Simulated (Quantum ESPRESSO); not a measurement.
# GaP (F-43m): phonons by level of theory, part 2 of 4

Wanted: the same phonon run on GaP (F-43m) at several levels.

Quantum ESPRESSO 7.5; DFT LDA, scalar-relativistic, plane waves, PseudoDojo norm-conserving pseudopotentials.

So far, gap on the k-mesh (eV): step 2 (a probe with smearing) 1.50; step 3 (relaxing the cell and atoms) 1.44.

## Step 5: Zone-centre response

At q = 0 one unit cell holds all displacements; symmetry groups them into irreducible representations that are solved one by one. The response to a field gives ε∞ and the Born charges, which polar modes need.

Contents of ph.in:

```
phonons
&inputph
   prefix = 'x'
   outdir = './tmp'
   fildyn = 'g.dyn'
   tr2_ph = 1.0d-18
   epsil = .true.
/
0.000000000000 0.000000000000 0.000000000000
```

Command:

```
$ OMP_NUM_THREADS=1 mpirun -n 4 ph.x -nk 4 -in ph.in > ph.out
```

Log:

```text
[banners, grids, parts of the stress and lines that vanish by symmetry left out]
[banner, memory and clock lines left out]
Program PHONON v.7.5

     ./tmp/x.save/

     IMPORTANT: XC functional enforced from input :
     Exchange-correlation= PW
                           (   1   4   0   0   0   0   0)
     Any further DFT definition will be discarded
     Please, verify this is what you really want

     G-vector sticks info

     Reading collected, re-writing distributed wavefunctions in ./tmp/

     Number and degeneracy of irreps per q-point
       N         xq(1)         xq(2)         xq(3)   N irreps
       1   0.000000000   0.000000000   0.000000000       2
        3   3

     Calculation of q =    0.0000000   0.0000000   0.0000000

     phonons

     bravais-lattice index     =            2
     lattice parameter (alat)  =      10.1808  a.u.
     unit-cell volume          =     263.8088 (a.u.)^3
     number of atoms/cell      =            2
     number of atomic types    =            2
     kinetic-energy cut-off    =      80.0000  Ry
     charge density cut-off    =     320.0000  Ry
     convergence threshold     =      1.0E-18
     beta                      =       0.7000
     number of iterations used =            4
     Exchange-correlation= PW
                           (   1   4   0   0   0   0   0)

     celldm(1)=   10.18083  celldm(2)=    0.00000  celldm(3)=    0.00000
     celldm(4)=    0.00000  celldm(5)=    0.00000  celldm(6)=    0.00000

     crystal axes: (cart. coord. in units of alat)
               a(1) = ( -0.5000  0.0000  0.5000 )
               a(2) = (  0.0000  0.5000  0.5000 )
               a(3) = ( -0.5000  0.5000  0.0000 )

     reciprocal axes: (cart. coord. in units 2 pi/alat)
               b(1) = ( -1.0000 -1.0000  1.0000 )
               b(2) = (  1.0000  1.0000  1.0000 )
               b(3) = ( -1.0000  1.0000 -1.0000 )

     Atoms inside the unit cell:

     Cartesian axes

     site n.  atom      mass           positions (alat units)
        1  Ga     69.7230   tau(    1) = (    0.00000    0.00000    0.00000  )
        2  P      30.9738   tau(    2) = (   -0.25000    0.25000    0.25000  )

     Computing dynamical matrix for
                    q = (   0.0000000   0.0000000   0.0000000 )

     25 Sym.Ops. (with q -> -q+G )

     G cutoff =  840.1491  (  25605 G-vectors)     FFT grid: ( 45, 45, 45)
     number of k points=    29
                       cart. coord. in units 2pi/alat
        k(    1) = (   0.0000000   0.0000000   0.0000000), wk =   0.0039062
        k(    2) = (  -0.1250000   0.1250000  -0.1250000), wk =   0.0312500
        k(    3) = (  -0.2500000   0.2500000  -0.2500000), wk =   0.0312500
        [... further k-points left out ...]

     PseudoPot. # 1 for Ga read from file:
     ./pseudo/Ga.upf
     Pseudo is Norm-conserving + core correction, Zval = 13.0
     Using radial grid of 1858 points,  6 beta functions with:
                l(1) =   0
                l(2) =   0
                l(3) =   1
                l(4) =   1
                l(5) =   2
                l(6) =   2

     PseudoPot. # 2 for P  read from file:
     ./pseudo/P.upf
     Pseudo is Norm-conserving + core correction, Zval =  5.0
     Using radial grid of 1298 points,  6 beta functions with:
                l(1) =   0
                l(2) =   0
                l(3) =   1
                l(4) =   1
                l(5) =   2
                l(6) =   2

     Mode symmetry, T_d (-43m)  point group:

     Electric field:
     Dielectric constant
     Born effective charges as d Force / d E

     Atomic displacements:
     There are    2 irreducible representations

     Representation     1      3 modes -  To be done

     Representation     2      3 modes -  To be done

     Alpha used in Ewald sum =   2.8000

     Electric Fields Calculation

      iter #   1   av.it.:   8.6
      thresh= 1.000E-02 alpha_mix =  0.700 |ddv_scf|^2 =  8.080E-08

      iter #   2   av.it.:  16.5
      thresh= 2.842E-05 alpha_mix =  0.700 |ddv_scf|^2 =  5.936E-09

      iter #   3   av.it.:  16.4
      thresh= 7.705E-06 alpha_mix =  0.700 |ddv_scf|^2 =  5.089E-11

      iter #   4   av.it.:  17.5
      thresh= 7.133E-07 alpha_mix =  0.700 |ddv_scf|^2 =  4.512E-12

      iter #   5   av.it.:  17.1
      thresh= 2.124E-07 alpha_mix =  0.700 |ddv_scf|^2 =  1.497E-13

      iter #   6   av.it.:  15.8
      thresh= 3.869E-08 alpha_mix =  0.700 |ddv_scf|^2 =  2.797E-15

      iter #   7   av.it.:  16.7
      thresh= 5.289E-09 alpha_mix =  0.700 |ddv_scf|^2 =  7.627E-17

      iter #   8   av.it.:  17.4
      thresh= 8.733E-10 alpha_mix =  0.700 |ddv_scf|^2 =  9.053E-20

     End of electric fields calculation

          Dielectric constant in cartesian axis

          (      11.587912828       0.000000000       0.000000000 )
          (       0.000000000      11.587912828       0.000000000 )
          (       0.000000000       0.000000000      11.587912828 )

          Effective charges (d Force / dE) in cartesian axis without acoustic sum rule applied (asr)

           atom    1  Ga    Mean Z*:        2.04106
      Ex  (        2.04106        0.00000        0.00000 )
      Ey  (        0.00000        2.04106       -0.00000 )
      Ez  (        0.00000       -0.00000        2.04106 )
           atom    2  P     Mean Z*:       -2.16062
      Ex  (       -2.16062       -0.00000        0.00000 )
      Ey  (       -0.00000       -2.16062        0.00000 )
      Ez  (       -0.00000       -0.00000       -2.16062 )

          Effective charges Sum: Mean:       -0.11956
             -0.11956        0.00000        0.00000
              0.00000       -0.11956       -0.00000
              0.00000       -0.00000       -0.11956

          Effective charges (d Force / dE) in cartesian axis with asr applied:
           atom    1  Ga    Mean Z*:        2.10084
      E*x (        2.10084        0.00000        0.00000 )
      E*y (        0.00000        2.10084       -0.00000 )
      E*z (        0.00000       -0.00000        2.10084 )
           atom    2  P     Mean Z*:       -2.10084
      E*x (       -2.10084       -0.00000       -0.00000 )
      E*y (       -0.00000       -2.10084        0.00000 )
      E*z (       -0.00000        0.00000       -2.10084 )

     Representation #   1 modes #   1   2   3

     Self-consistent Calculation

      iter #   1   av.it.:   7.8
      thresh= 1.000E-02 alpha_mix =  0.700 |ddv_scf|^2 =  4.599E-08

      iter #   2   av.it.:  16.7
      thresh= 2.144E-05 alpha_mix =  0.700 |ddv_scf|^2 =  3.745E-09

      iter #   3   av.it.:  16.7
      thresh= 6.120E-06 alpha_mix =  0.700 |ddv_scf|^2 =  6.049E-11

      iter #   4   av.it.:  17.3
      thresh= 7.777E-07 alpha_mix =  0.700 |ddv_scf|^2 =  6.731E-12

      iter #   5   av.it.:  17.2
      thresh= 2.594E-07 alpha_mix =  0.700 |ddv_scf|^2 =  2.455E-14

      iter #   6   av.it.:  16.8
      thresh= 1.567E-08 alpha_mix =  0.700 |ddv_scf|^2 =  1.749E-16

[...]
End of self-consistent calculation

     Convergence has been achieved

     Representation #   2 modes #   4   5   6

     Self-consistent Calculation

[...]
iter #   3   av.it.:  17.6
      thresh= 8.680E-05 alpha_mix =  0.700 |ddv_scf|^2 =  6.711E-10

      iter #   4   av.it.:  17.6
      thresh= 2.591E-06 alpha_mix =  0.700 |ddv_scf|^2 =  1.531E-11

      iter #   5   av.it.:  17.2
      thresh= 3.913E-07 alpha_mix =  0.700 |ddv_scf|^2 =  2.000E-13

      iter #   6   av.it.:  17.1
      thresh= 4.472E-08 alpha_mix =  0.700 |ddv_scf|^2 =  5.033E-15

      iter #   7   av.it.:  16.6
      thresh= 7.094E-09 alpha_mix =  0.700 |ddv_scf|^2 =  1.633E-16

      iter #   8   av.it.:  17.3
      thresh= 1.278E-09 alpha_mix =  0.700 |ddv_scf|^2 =  2.731E-18

      iter #   9   av.it.:  17.0
      thresh= 1.652E-10 alpha_mix =  0.700 |ddv_scf|^2 =  5.260E-20

     End of self-consistent calculation

     Convergence has been achieved

     Number of q in the star =    1
     List of q in the star:
          1   0.000000000   0.000000000   0.000000000

          Dielectric constant in cartesian axis

          (      11.587912828       0.000000000       0.000000000 )
          (       0.000000000      11.587912828       0.000000000 )
          (       0.000000000       0.000000000      11.587912828 )

          Effective charges (d Force / dE) in cartesian axis without acoustic sum rule applied (asr)

           atom    1  Ga    Mean Z*:        2.04106
      Ex  (        2.04106        0.00000        0.00000 )
      Ey  (        0.00000        2.04106       -0.00000 )
      Ez  (        0.00000       -0.00000        2.04106 )
           atom    2  P     Mean Z*:       -2.16062
      Ex  (       -2.16062       -0.00000        0.00000 )
      Ey  (       -0.00000       -2.16062        0.00000 )
      Ez  (       -0.00000       -0.00000       -2.16062 )

          Effective charges Sum: Mean:       -0.11956
             -0.11956        0.00000        0.00000
              0.00000       -0.11956       -0.00000
              0.00000       -0.00000       -0.11956

          Effective charges (d Force / dE) in cartesian axis with asr applied:
           atom    1  Ga    Mean Z*:        2.10084
      E*x (        2.10084        0.00000        0.00000 )
      E*y (        0.00000        2.10084       -0.00000 )
      E*z (        0.00000       -0.00000        2.10084 )
           atom    2  P     Mean Z*:       -2.10084
      E*x (       -2.10084       -0.00000       -0.00000 )
      E*y (       -0.00000       -2.10084        0.00000 )
      E*z (       -0.00000        0.00000       -2.10084 )

     Diagonalizing the dynamical matrix

     q = (    0.000000000   0.000000000   0.000000000 )

 **************************************************************************
     freq (    1) =       0.088612 [THz] =       2.955786 [cm-1]
     freq (    2) =       0.088612 [THz] =       2.955786 [cm-1]
     freq (    3) =       0.088612 [THz] =       2.955786 [cm-1]
     freq (    4) =      10.949887 [THz] =     365.248904 [cm-1]
     freq (    5) =      10.949887 [THz] =     365.248904 [cm-1]
     freq (    6) =      10.949887 [THz] =     365.248904 [cm-1]
 **************************************************************************

     Mode symmetry, T_d (-43m)  point group:

     freq (   1-   3) =          3.0  [cm-1]   --> T_2  G_15 P_4   I+R
     freq (   4-   6) =        365.2  [cm-1]   --> T_2  G_15 P_4   I+R
```

The job ended after 1.9 min (4 MPI ranks of INTEL XEON PLATINUM 8581C at 2.10GHz (Emerald Rapids), shared host).

This step gave:

```yaml
miss_of_the_charge_sum_rule: 0.1196 e
largest_acoustic_frequency_at_the_zone_centre_before_the_sum_rule: 2.96 cm⁻¹
highest_optical_zone_centre_mode_no_lo_to_term: 365.2 cm⁻¹
lowest_optical_zone_centre_mode: 365.2 cm⁻¹
mean_high_frequency_dielectric_constant: 11.59
largest_born_charge_in_size_third_of_the_trace: 2.161 e
```

Born charge (rows field, columns displacement), before the sum rule (e), principal values of the symmetric part by kind of site:

```
atom  atoms with these values    low  middle   high   mean
 Ga1                        1   2.04    2.04   2.04   2.04
  P2                        1  -2.16   -2.16  -2.16  -2.16
```

In full for Ga1:

```
2.04 0.00 0.00
0.00 2.04 0.00
0.00 0.00 2.04
```

High-frequency dielectric tensor:

```
11.59  0.00  0.00
 0.00 11.59  0.00
 0.00  0.00 11.59
```

The acoustic modes at Γ come out as far as 3.0 cm⁻¹ from zero, where they should vanish, a small numerical error; the Born charges miss their sum rule by 0.12 e, too much: mesh or cutoff is short for the field response.

## Step 6: Zone-centre analysis

A rigid shift of the crystal must cost nothing, but grids and finite bases break this; the acoustic sum rule is imposed before the matrix is diagonalised again. With Born charges the intensities follow, and the static dielectric tensor.

Contents of dynmat.in:

```
&input
   fildyn = 'g.dyn'
   asr = 'simple'
   fileig = 'dynmat.eig'
   lperm = .true.
/
```

Command:

```
$ dynmat.x -in dynmat.in > dynmat.out
```

Log:

```text
[banner, memory and clock lines left out]
Program DYNMAT v.7.5

     Reading Dynamical Matrix from file g.dyn
     ...Force constants read
     ...epsilon and Z* read
     A direction for q was not specified:TO-LO splitting will be absent

     Polarizability (A^3 units)
     multiply by 0.220784 for Clausius-Mossotti correction
        32.937689    0.000000    0.000000
         0.000000   32.937689    0.000000
         0.000000    0.000000   32.937689

     IR activities are in (D/A)^2/amu units

# mode   [cm-1]    [THz]      IR
    1      0.00    0.0000    0.0000
    2      0.00    0.0000    0.0000
    3      0.00    0.0000    0.0000
    4    365.24   10.9497    4.7479
    5    365.24   10.9497    4.7479
    6    365.24   10.9497    4.7479

Electronic dielectric permittivity tensor (relative, adimensional)
        11.587913    0.000000    0.000000
         0.000000   11.587913    0.000000
         0.000000    0.000000   11.587913

 ... with zone-center polar mode contributions
        13.529670    0.000000    0.000000
         0.000000   13.529670    0.000000
         0.000000    0.000000   13.529670
```

The job ended after 0.56 s (1 thread).

Read from the output:

```yaml
mean_static_dielectric_constant: 13.53
```

Unit eigenvectors of the mass-weighted matrix after the sum rule; no LO-TO term. The modes at Γ (shares of kinetic energy by element, %):

```
mode  frequency (cm⁻¹)  symmetry  Ga %  P %
   1               0.0  acoustic    69   31
   2               0.0  acoustic    69   31
   3               0.0  acoustic    69   31
   4             365.2        T2    31   69
   5             365.2        T2    31   69
   6             365.2        T2    31   69
```

Displacements in mode 6 (365.2 cm⁻¹), the largest set to 1:
```
Ga1 -0.44  0.00  0.00
P2   1.00  0.00  0.00
```

Degenerate modes summed, no LO-TO term. Infrared lines, with heights relative to the strongest:

```
position (cm⁻¹)  lines merged  label  IR intensity, relative
            365             3     T2                     100
```

Static dielectric tensor (ions relaxed, fixed cell):

```
13.53  0.00  0.00
 0.00 13.53  0.00
 0.00  0.00 13.53
```

The rule moves no optical mode by more than 0.1 cm⁻¹.

## Step 7: Modes along a direction of q (1 0 0)

A longitudinal polar mode sets up a macroscopic field that stiffens it; the term hangs on the direction from which q goes to zero.

Contents of dynmat.in:

```
&input
   fildyn = 'g.dyn'
   asr = 'simple'
   fileig = 'dynmat.eig'
   q(1) = 1.0
   q(2) = 0.0
   q(3) = 0.0
/
```

Command:

```
$ dynmat.x -in dynmat.in > dynmat.out
```

Log:

```text
[banner, memory and clock lines left out]
Program DYNMAT v.7.5

     Reading Dynamical Matrix from file g.dyn
     ...Force constants read
     ...epsilon and Z* read

     Polarizability (A^3 units)
     multiply by 0.220784 for Clausius-Mossotti correction
        32.937689    0.000000    0.000000
         0.000000   32.937689    0.000000
         0.000000    0.000000   32.937689

     IR activities are in (D/A)^2/amu units

# mode   [cm-1]    [THz]      IR
    1      0.00    0.0000    0.0000
    2      0.00    0.0000    0.0000
    3      0.00    0.0000    0.0000
    4    365.24   10.9497    4.7479
    5    365.24   10.9497    4.7479
    6    394.66   11.8316    4.7479
```

Run time: 0.56 s. Hardware: 1 thread.

Read from the output:

* highest mode moved by the LO-TO term: 394.7 cm⁻¹

Zone-centre frequencies as printed; negative means imaginary. Modes:

```
mode  frequency (cm⁻¹)
   1                 0
   2                 0
   3                 0
   4             365.2
   5             365.2
   6             394.7
```

The field moves one mode, from 365 to 395 cm⁻¹; the others stay.

## Step 8: Relaxation, PBE, PseudoDojo NC

Each level has its own equilibrium cell, and frequencies belong to that cell.

The potential files change with the level, under the same file names as before.

This step: DFT PBE, scalar-relativistic, plane waves, PseudoDojo norm-conserving pseudopotentials (Quantum ESPRESSO 7.5).

Contents of relax.in:

```
&control
   calculation = 'vc-relax'
   prefix = 'x'
   outdir = './tmp'
   pseudo_dir = './pseudo'
   tprnfor = .true.
   tstress = .true.
   forc_conv_thr = 2.0d-05
   etot_conv_thr = 1.0d-07
   nstep = 40
/
&system
   ibrav = 2
   celldm(1) = 10.18082738
   nat = 2
   ntyp = 2
   ecutwfc = 96
   occupations = 'fixed'
   nbnd = 11
/
&electrons
   conv_thr = 1.0d-11
   mixing_beta = 0.7
   electron_maxstep = 100
/
&ions
/
&cell
   press_conv_thr = 0.2
/
ATOMIC_SPECIES
 Ga     69.7230  Ga.upf
 P      30.9738  P.upf
ATOMIC_POSITIONS crystal
 Ga     0.000000000   0.000000000   0.000000000
 P      0.250000000   0.250000000   0.250000000
K_POINTS automatic
 8 8 8 0 0 0
```

Command:

```
$ OMP_NUM_THREADS=1 mpirun -n 4 pw.x -nk 4 -in relax.in > relax.out
```

Log:

```text
[banners, grids, parts of the stress and lines that vanish by symmetry left out]
[banner, memory and clock lines left out]
Program PWSCF v.7.5

[...]
kinetic-energy cutoff     =      96.0000  Ry
     charge density cutoff     =     384.0000  Ry
     scf convergence threshold =      1.0E-11
[...]
energy convergence thresh.=      1.0E-07
     force convergence thresh. =      2.0E-05
     press convergence thresh. =      2.0E-01
     Exchange-correlation= PBE
                           (   1   4   3   4   0   0   0)
[...]
24 Sym. Ops. (no inversion) found
[...]
number of k points=    29
[...]
End of self-consistent calculation
[...]
highest occupied, lowest unoccupied level (ev):     8.0806    9.6615
!    total energy              =    -166.85464885 Ry
[...]
convergence has been achieved in  10 iterations
[...]
kinetic-energy cutoff     =      96.0000  Ry
     charge density cutoff     =     384.0000  Ry
     scf convergence threshold =      1.0E-13
[...]
press convergence thresh. =      2.0E-01
     Exchange-correlation= PBE
                           (   1   4   3   4   0   0   0)
[...]
24 Sym. Ops. (no inversion) found
[...]
number of k points=    29
[...]
End of self-consistent calculation
[...]
highest occupied, lowest unoccupied level (ev):     7.2041    8.7629
!    total energy              =    -166.85809712 Ry
[...]
convergence has been achieved in  12 iterations
[...]
atom    1 type  1   force =    -0.00000000   -0.00000000    0.00000000
     atom    2 type  2   force =     0.00000000    0.00000000   -0.00000000
     Total force =     0.000000     Total SCF correction =     0.000000
[...]
total   stress  (Ry/bohr**3)                   (kbar)     P=        0.01
[...]
XML data file, charge density, pseudopotentials, collected wavefunctions
```

Elapsed: 28 s, on 4 MPI ranks; 1.9 min of CPU time.

The steps of the relaxation:

```
step  energy less that of the first step (eV)  largest force (eV/Å)  pressure (GPa)  volume (Å³)
   1                                   0.0000                0.0000            5.93        39.09
   2                                  -0.0331                0.0000            3.04        40.29
   3                                  -0.0467                0.0000            0.30        41.62
   4                                  -0.0468                0.0000            0.02        41.77
   5                                  -0.0468                0.0000            0.00        41.78
   6                                  -0.0469                0.0000            0.00        41.78
```

```
conventional cell, symmetrised  before  after  change
                         a (Å)   5.387  5.508  +2.2 %
                         b (Å)   5.387  5.508  +2.2 %
                         c (Å)   5.387  5.508  +2.2 %
              volume (Å³/atom)   19.55  20.89  +6.9 %
```

The relaxed structure:

```
CELL_PARAMETERS angstrom
-2.75413 0.00000 2.75413
0.00000 2.75413 2.75413
-2.75413 2.75413 0.00000
ATOMIC_POSITIONS crystal
Ga 0.00000 0.00000 0.00000
P 0.25000 0.25000 0.25000
```

Read from the output:

| Property | Result |
| --- | --- |
| volume per atom | 20.89 Å³ |
| pressure | 0.001 GPa |
| gap on the k-mesh | 1.559 eV |

The volume changes by +6.9 % from the cell with which this run began.

[end of part 2 of 4]

[Host names and launcher messages were left out of these logs when they were recorded.]

[Logs are printed without paths, hosts, clocks, repeated set-up lines and the standing remarks that a program may print on its own settings, such as how far it seeks lower states.]

[Hosts, paths, dates, database ids (printed as entryN), source tags and the programs' standing remarks are cut or masked in the printed files.]
